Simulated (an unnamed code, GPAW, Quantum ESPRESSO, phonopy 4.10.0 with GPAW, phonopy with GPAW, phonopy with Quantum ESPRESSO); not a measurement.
# H (P4/mmm): what a setting does to phonons from forces, part 2 of 3

Which setting is enough for the force constants of H (P4/mmm)?

Quantum ESPRESSO 7.5; DFT LDA, scalar-relativistic, plane waves, JTH PAW pseudopotentials (first level; the others are named where they enter).

So far, highest frequency (cm⁻¹): step 5 (force constants by phonopy, Quantum ESPRESSO LDA (own cell)) 2759; step 7 (from forces to phonons, k mesh 5×5×11, LDA, phonopy 4.10.0 with GPAW) 2750; step 10 (force constants by phonopy, k mesh 1×1×3, LDA, phonopy 4.10.0 with GPAW) 2688.

### 11. The two compared: Quantum ESPRESSO LDA JTH PAW 40 (own cell) and GPAW LDA 650, k 1x1x3

Modes are paired by rank here, not by symmetry.

Worked out from the results:

- root-mean-square difference: 249.2 cm⁻¹
- largest difference: 581.0 cm⁻¹
- root-mean-square difference on the path: 247.5 cm⁻¹
- largest difference on the path: 1026 cm⁻¹

The 12 of 15 modes that differ most. Frequencies side by side:

| q (reciprocal lattice) | mode | Quantum ESPRESSO LDA JTH PAW 40 (own cell) (cm⁻¹) | GPAW LDA 650, k 1x1x3 (cm⁻¹) |
| --- | --- | --- | --- |
| 0.3333 0 0 | 1 | -143.7 | -724.6 |
| 0.3333 0 0 | 3 | 371.7 | 136.3 |
| 0.3333 0.3333 0 | 1 | -523.6 | -799.5 |
| 0.3333 0.3333 0 | 2 | 18.54 | -332.2 |
| 0.3333 0.3333 0 | 3 | 402.3 | -19.5 |
| 0 0 0.3333 | 1 | 847.3 | 724.7 |
| 0 0 0.3333 | 2 | 847.3 | 724.7 |
| 0 0 0.3333 | 3 | 2351 | 2139 |
| 0.3333 0 0.3333 | 2 | 858.5 | 737.4 |
| 0.3333 0 0.3333 | 3 | 2364 | 2223 |
| 0.3333 0.3333 0.3333 | 1 | 861 | 736.1 |
| 0.3333 0.3333 0.3333 | 2 | 861.2 | 743.4 |

Lines: Quantum ESPRESSO LDA JTH PAW 40 (own cell). The phonon branches at the labelled points (cm⁻¹):

| point | branch 1 | branch 2 | branch 3 |
| --- | --- | --- | --- |
| Γ | 0 | 0 | 0 |
| halfway | -117 | 11 | 304 |
| X | -166 | 16 | 429 |
| halfway | -300 | 19 | 127 |
| M | -390 | -390 | 21 |
| halfway | -538 | 15 | 540 |
| Γ | 0 | 0 | 0 |
| halfway | 692 | 692 | 1919 |
| Z | 978 | 978 | 2714 |
| halfway | 968 | 989 | 2725 |
| R | 957 | 1000 | 2735 |
| halfway | 991 | 1012 | 2747 |
| A | 1023 | 1023 | 2759 |
| halfway | 940 | 1037 | 2736 |
| Z | 978 | 978 | 2714 |
| X | -166 | 16 | 429 |
| halfway | 697 | 742 | 1934 |
| R | 957 | 1000 | 2735 |
| M | -390 | -390 | 21 |
| halfway | 669 | 669 | 1951 |
| A | 1023 | 1023 | 2759 |

The same for GPAW LDA 650, k 1x1x3:

| point | branch 1 | branch 2 | branch 3 |
| --- | --- | --- | --- |
| Γ | 0 | 0 | 0 |
| X | -837 | -15 | 157 |
| M | -664 | -664 | -23 |
| Γ | 0 | 0 | 0 |
| Z | 837 | 837 | 2470 |
| R | 852 | 986 | 2596 |
| A | 941 | 941 | 2688 |
| Z | 837 | 837 | 2470 |
| X | -837 | -15 | 157 |
| R | 852 | 986 | 2596 |
| M | -664 | -664 | -23 |
| A | 941 | 941 | 2688 |

The first set of phonon branches as a text plot (rows in cm⁻¹):

```
   2684 |                     ****************       **        **
   2534 |                    *                                *
   2384 |                                           *        *
   2235 |                                          *
   2085 |                   *
   1935 |                  *                      *         *
   1785 |
   1635 |                 *                                *
   1485 |
   1336 |                *                       *        *
   1186 |
   1036 |                      ***************  *    **  *     **
    886 |                    **    **     ***       ***      **
    736 |               *  **                  *  **        *
    587 |           *     *                     **         *
    437 |   **     * *   *                    ** *        *
    287 | **  *   *    **                     * *       *
    137 |              *                       *         *
    -13 |**************                                *
   -163 |  *** *                              *
   -312 |     ****   *                                  *
   -462 |        ** *                                  *
   -612 |          *
   -762 |
         Γ   X   M    Γ         Z   R   A    X         M        A
```

Differences on the mesh leave out the acoustic modes at Γ and count each listed wavevector once.

The largest difference on the solved modes is 581.0 cm⁻¹, 21 % of the first level's highest frequency, between 144i and 725i cm⁻¹ as paired by rank; along the path, away from Γ and branch by branch, the interpolated bands part by up to 1026 cm⁻¹.

### 12. Displaced cells, k mesh 2×2×4

The input, forces.py:

```python
import os
import numpy as np
from ase.io import read, write
from gpaw import GPAW, PW, FermiDirac
from glob import glob
from ase.parallel import parprint, world

def calculator(label):
    return GPAW(mode=PW(650), xc='LDA', kpts={'size': (2, 2, 4), 'gamma': True}, occupations=FermiDirac(0.01),
                convergence={'forces': 1e-4, 'density': 1e-7}, maxiter=200, txt=label + '.txt')

forces = []
for name in sorted(glob('POSCAR-*')):
    atoms = read(name, format='vasp')
    atoms.calc = calculator(name.replace('POSCAR', 'disp'))
    forces.append(atoms.get_forces())
    parprint(name, 'energy', round(atoms.get_potential_energy(), 6), 'eV  largest force', round(float(abs(forces[-1]).max()), 5), 'eV/A', flush=True)
if world.rank == 0:
    np.save('forces.npy', np.array(forces))
```

The input, POSCAR:

```
H 
 1.0000000000000000
     2.3729388999999994    0.0000000000000000    0.0000000000000000
     0.0000000000000000    2.3729388999999994    0.0000000000000000
     0.0000000000000000    0.0000000000000000    0.9999409999999999
 H  
   1
Direct
  0.0000000000000000  0.0000000000000000  0.5000000000000000
```

The input, displace.py:

```python
import phonopy
from phonopy.interface.calculator import read_crystal_structure, write_supercells_with_displacements

cell, info = read_crystal_structure('POSCAR', interface_mode='vasp')
ph = phonopy.Phonopy(cell, supercell_matrix=[3, 3, 3], primitive_matrix='P')
ph.generate_displacements(distance=0.02)
write_supercells_with_displacements('vasp', ph.supercell, ph.supercells_with_displacements)
ph.save('phonopy_disp.yaml')
print(len(ph.supercells_with_displacements), 'displaced supercells of', len(ph.supercell), 'atoms')
```

Started as:

```bash
python displace.py
mpirun -n 2 gpaw python forces.py
```

The log of the run:

```text
POSCAR-001 energy -83.204029 eV  largest force 0.10153 eV/A
```

The largest force component is 0.10 eV/Å.

### 13. From forces to phonons, k mesh 2×2×4

The input, phonons.py:

```python
import numpy as np
import phonopy

ph = phonopy.load('phonopy_disp.yaml', produce_fc=False, is_nac=False)
f = np.load('forces.npy')
ph.forces = f - f.mean(axis=1, keepdims=True)
ph.produce_force_constants()
ph.symmetrize_force_constants()
ph.run_mesh([3, 3, 3], is_gamma_center=True)
for q, w, x in zip(ph.mesh.qpoints, ph.mesh.weights, ph.mesh.frequencies):
    print('q', np.round(q, 4), 'weight', w, 'THz', np.round(x, 3))
ph.run_mesh([15, 15, 15], is_gamma_center=True)
ph.run_thermal_properties(temperatures=[100, 300], cutoff_frequency=0.05)
for t, F, S, C in zip(*ph.thermal_properties.thermal_properties):
    print(f'T {t:.0f} K  F {F:.3f} kJ/mol  S {S:.3f} J/K/mol  Cv {C:.3f} J/K/mol')
```

Started as:

```bash
python phonons.py
```

The log of the run:

```text
q [0. 0. 0.] weight 1 THz [-0.  0.  0.]
q [0.3333 0.     0.    ] weight 4 THz [-47.081  -2.193  -0.188]
q [0.3333 0.3333 0.    ] weight 4 THz [-48.635  -0.486   3.57 ]
q [0.     0.     0.3333] weight 2 THz [23.314 23.314 66.364]
q [0.3333 0.     0.3333] weight 8 THz [20.661 24.159 68.293]
q [0.3333 0.3333 0.3333] weight 8 THz [21.601 21.645 70.299]
T 100 K  F 15.961 kJ/mol  S 0.209 J/K/mol  Cv 0.489 J/K/mol
T 300 K  F 15.726 kJ/mol  S 2.560 J/K/mol  Cv 5.104 J/K/mol
```

The thermal lines of the log leave the imaginary modes out and are not taken as results.

The highest mode goes from 2759.0 cm⁻¹ in the first run to 2756.5 cm⁻¹ in the same cell.

### 14. The two compared: Quantum ESPRESSO LDA JTH PAW 40 (own cell) and GPAW LDA 650, k 2x2x4

Modes are paired by rank here, not by symmetry.

Worked out from the results:

```yaml
root_mean_square_difference: 488.6 cm⁻¹
largest_difference: 1427 cm⁻¹
root_mean_square_difference_on_the_path: 533 cm⁻¹
largest_difference_on_the_path: 1951 cm⁻¹
```

The 12 of 15 modes that differ most. Frequencies side by side:

| q (reciprocal lattice) | mode | Quantum ESPRESSO LDA JTH PAW 40 (own cell) (cm⁻¹) | GPAW LDA 650, k 2x2x4 (cm⁻¹) |
| --- | --- | --- | --- |
| 0.3333 0 0 | 1 | -143.7 | -1570 |
| 0.3333 0 0 | 2 | 13.53 | -73.14 |
| 0.3333 0 0 | 3 | 371.7 | -6.26 |
| 0.3333 0.3333 0 | 1 | -523.6 | -1622 |
| 0.3333 0.3333 0 | 3 | 402.3 | 119.1 |
| 0 0 0.3333 | 1 | 847.3 | 777.7 |
| 0 0 0.3333 | 2 | 847.3 | 777.7 |
| 0 0 0.3333 | 3 | 2351 | 2214 |
| 0.3333 0 0.3333 | 1 | 853.8 | 689.2 |
| 0.3333 0 0.3333 | 3 | 2364 | 2278 |
| 0.3333 0.3333 0.3333 | 1 | 861 | 720.5 |
| 0.3333 0.3333 0.3333 | 2 | 861.2 | 722 |

Lines: Quantum ESPRESSO LDA JTH PAW 40 (own cell). Phonon branches along the path, in cm⁻¹:

| point | branch 1 | branch 2 | branch 3 |
| --- | --- | --- | --- |
| Γ | 0 | 0 | 0 |
| halfway | -117 | 11 | 304 |
| X | -166 | 16 | 429 |
| halfway | -300 | 19 | 127 |
| M | -390 | -390 | 21 |
| halfway | -538 | 15 | 540 |
| Γ | 0 | 0 | 0 |
| halfway | 692 | 692 | 1919 |
| Z | 978 | 978 | 2714 |
| halfway | 968 | 989 | 2725 |
| R | 957 | 1000 | 2735 |
| halfway | 991 | 1012 | 2747 |
| A | 1023 | 1023 | 2759 |
| halfway | 940 | 1037 | 2736 |
| Z | 978 | 978 | 2714 |
| X | -166 | 16 | 429 |
| halfway | 697 | 742 | 1934 |
| R | 957 | 1000 | 2735 |
| M | -390 | -390 | 21 |
| halfway | 669 | 669 | 1951 |
| A | 1023 | 1023 | 2759 |

The same for GPAW LDA 650, k 2x2x4:

| point | branch 1 | branch 2 | branch 3 |
| --- | --- | --- | --- |
| Γ | 0 | 0 | 0 |
| X | -1813 | -84 | -7 |
| M | -1108 | -1108 | -21 |
| Γ | 0 | 0 | 0 |
| Z | 898 | 898 | 2556 |
| R | 942 | 1295 | 2654 |
| A | 1035 | 1035 | 2756 |
| Z | 898 | 898 | 2556 |
| X | -1813 | -84 | -7 |
| R | 942 | 1295 | 2654 |
| M | -1108 | -1108 | -21 |
| A | 1035 | 1035 | 2756 |

The first set of phonon branches as a text plot (rows in cm⁻¹):

```
   2664 |                     ****************       **        **
   2473 |                    *                               **
   2283 |                                           *
   2092 |                   *                      *
   1902 |                  *                      *         *
   1711 |                 *                                *
   1521 |
   1330 |                *                       *        *
   1140 |                                       *        *
    949 |                    *****************      ***      ****
    759 |               *  **                  *  **        *
    568 |          **    **                    ***         *
    378 |  ****      * *                      * *       * *
    187 | *       *    **                      *         *
     -3 |**************                                *
   -194 |  *****                              *
   -385 |      ***   *                                 **
   -575 |         ***
   -766 |
   -956 |
  -1147 |
  -1337 |
  -1528 |
  -1718 |
         Γ   X   M    Γ         Z   R   A    X         M        A
```

Differences on the mesh leave out the acoustic modes at Γ and count each listed wavevector once.

The largest difference on the solved modes is 1426.8 cm⁻¹, 52 % of the first level's highest frequency, between 144i and 1570i cm⁻¹ as paired by rank.

### 15. Displaced cells, k mesh 3×3×6

Edit forces.py of step 12 so:

```diff
@@ -8,3 +8,3 @@
 def calculator(label):
-    return GPAW(mode=PW(650), xc='LDA', kpts={'size': (2, 2, 4), 'gamma': True}, occupations=FermiDirac(0.01),
+    return GPAW(mode=PW(650), xc='LDA', kpts={'size': (3, 3, 6), 'gamma': True}, occupations=FermiDirac(0.01),
                 convergence={'forces': 1e-4, 'density': 1e-7}, maxiter=200, txt=label + '.txt')
```

POSCAR is that of step 12.

displace.py is that of step 12.

Started as:

```bash
python displace.py
mpirun -n 2 gpaw python forces.py
```

The log of the run:

```text
POSCAR-001 energy -84.746467 eV  largest force 0.10834 eV/A
```

The largest force component is 0.11 eV/Å.

### 16. Force constants by phonopy, k mesh 3×3×6

phonons.py is that of step 13.

Started as:

```bash
python phonons.py
```

The log of the run:

```text
q [0. 0. 0.] weight 1 THz [-0.  0.  0.]
q [0.3333 0.     0.    ] weight 4 THz [-4.459 -0.341 14.053]
q [0.3333 0.3333 0.    ] weight 4 THz [-0.467 13.719 14.86 ]
q [0.     0.     0.3333] weight 2 THz [26.048 26.048 71.308]
q [0.3333 0.     0.3333] weight 8 THz [25.961 26.961 71.243]
q [0.3333 0.3333 0.3333] weight 8 THz [26.991 27.084 71.195]
T 100 K  F 19.010 kJ/mol  S 0.302 J/K/mol  Cv 0.765 J/K/mol
T 300 K  F 18.645 kJ/mol  S 3.974 J/K/mol  Cv 7.738 J/K/mol
```

The thermal lines of the log leave the imaginary modes out and are not taken as results.

The top of the spectrum, reached at another wavevector, goes from 2759 cm⁻¹ in the first run to 2747 cm⁻¹ in the same cell.

### 17. Side by side: Quantum ESPRESSO LDA JTH PAW 40 (own cell) and GPAW LDA 650, k 3x3x6

Modes are paired by rank here, not by symmetry.

Worked out from the results:

| Quantity | Value |
| --- | --- |
| root-mean-square difference | 178.3 cm⁻¹ |
| largest difference | 508.0 cm⁻¹ |
| root-mean-square difference on the path | 235 cm⁻¹ |
| largest difference on the path | 952.8 cm⁻¹ |

The 12 of 15 modes that differ most. Frequencies side by side:

| q (reciprocal lattice) | mode | Quantum ESPRESSO LDA JTH PAW 40 (own cell) (cm⁻¹) | GPAW LDA 650, k 3x3x6 (cm⁻¹) |
| --- | --- | --- | --- |
| 0.3333 0 0 | 2 | 13.53 | -11.36 |
| 0.3333 0 0 | 3 | 371.7 | 468.8 |
| 0.3333 0.3333 0 | 1 | -523.6 | -15.59 |
| 0.3333 0.3333 0 | 2 | 18.54 | 457.6 |
| 0.3333 0.3333 0 | 3 | 402.3 | 495.7 |
| 0 0 0.3333 | 1 | 847.3 | 868.9 |
| 0 0 0.3333 | 2 | 847.3 | 868.9 |
| 0 0 0.3333 | 3 | 2351 | 2379 |
| 0.3333 0 0.3333 | 1 | 853.8 | 866 |
| 0.3333 0 0.3333 | 2 | 858.5 | 899.3 |
| 0.3333 0.3333 0.3333 | 1 | 861 | 900.3 |
| 0.3333 0.3333 0.3333 | 2 | 861.2 | 903.4 |

Lines: Quantum ESPRESSO LDA JTH PAW 40 (own cell). Phonon branches along the path, in cm⁻¹:

| point | branch 1 | branch 2 | branch 3 |
| --- | --- | --- | --- |
| Γ | 0 | 0 | 0 |
| halfway | -117 | 11 | 304 |
| X | -166 | 16 | 429 |
| halfway | -300 | 19 | 127 |
| M | -390 | -390 | 21 |
| halfway | -538 | 15 | 540 |
| Γ | 0 | 0 | 0 |
| halfway | 692 | 692 | 1919 |
| Z | 978 | 978 | 2714 |
| halfway | 968 | 989 | 2725 |
| R | 957 | 1000 | 2735 |
| halfway | 991 | 1012 | 2747 |
| A | 1023 | 1023 | 2759 |
| halfway | 940 | 1037 | 2736 |
| Z | 978 | 978 | 2714 |
| X | -166 | 16 | 429 |
| halfway | 697 | 742 | 1934 |
| R | 957 | 1000 | 2735 |
| M | -390 | -390 | 21 |
| halfway | 669 | 669 | 1951 |
| A | 1023 | 1023 | 2759 |

The same for GPAW LDA 650, k 3x3x6:

| point | branch 1 | branch 2 | branch 3 |
| --- | --- | --- | --- |
| Γ | 0 | 0 | 0 |
| X | -172 | -13 | 541 |
| M | -18 | 563 | 563 |
| Γ | 0 | 0 | 0 |
| Z | 1003 | 1003 | 2747 |
| R | 1002 | 1004 | 2743 |
| A | 1005 | 1005 | 2741 |
| Z | 1003 | 1003 | 2747 |
| X | -172 | -13 | 541 |
| R | 1002 | 1004 | 2743 |
| M | -18 | 563 | 563 |
| A | 1005 | 1005 | 2741 |

The first set of phonon branches as a text plot (rows in cm⁻¹):

```
   2690 |                     ****************       **        **
   2553 |                    *                                *
   2415 |                                           *        *
   2277 |
   2140 |                   *                      *
   2002 |                                         *         *
   1865 |                  *
   1727 |                                                  *
   1590 |                 *
   1452 |
   1314 |                *                       *        *
   1177 |
   1039 |                       **************  *     *  *     **
    902 |                    ***  ***     ***       ***      **
    764 |               *   *                  *  **
    626 |                 **                     *          *
    489 |    *     **    *                    ****         *
    351 |  ** *      * *                      * *       * *
    214 | *       *     *                      *         *
     76 |************* *                               *
    -61 |**           *                       *
   -199 |  *****
   -337 |      ***   *                                 **
   -474 |         ***
         Γ   X   M    Γ         Z   R   A    X         M        A
```

Differences on the mesh leave out the acoustic modes at Γ and count each listed wavevector once.

The largest difference on the solved modes is 508.0 cm⁻¹, 18 % of the first level's highest frequency, between 524i and 16i cm⁻¹ as paired by rank; along the path, away from Γ and branch by branch, the interpolated bands part by up to 953 cm⁻¹.

### 18. Displaced cells, k mesh 4×4×8

Edit forces.py of step 15 so:

```diff
@@ -8,3 +8,3 @@
 def calculator(label):
-    return GPAW(mode=PW(650), xc='LDA', kpts={'size': (3, 3, 6), 'gamma': True}, occupations=FermiDirac(0.01),
+    return GPAW(mode=PW(650), xc='LDA', kpts={'size': (4, 4, 8), 'gamma': True}, occupations=FermiDirac(0.01),
                 convergence={'forces': 1e-4, 'density': 1e-7}, maxiter=200, txt=label + '.txt')
```

POSCAR is that of step 15.

displace.py is that of step 15.

Started as:

```bash
python displace.py
mpirun -n 2 gpaw python forces.py
```

The log of the run:

```text
POSCAR-001 energy -84.666882 eV  largest force 0.1074 eV/A
```

The largest force component is 0.11 eV/Å.

(Part 2 of 3 ends here.)

[Host names and launcher messages were left out of these logs when they were recorded.]

[Logs are printed without paths, hosts, clocks, repeated set-up lines and the standing remarks that a program may print on its own settings, such as how far it seeks lower states.]

[Hosts, paths, dates, database ids (printed as entryN), source tags and the programs' standing remarks are cut or masked in the printed files.]
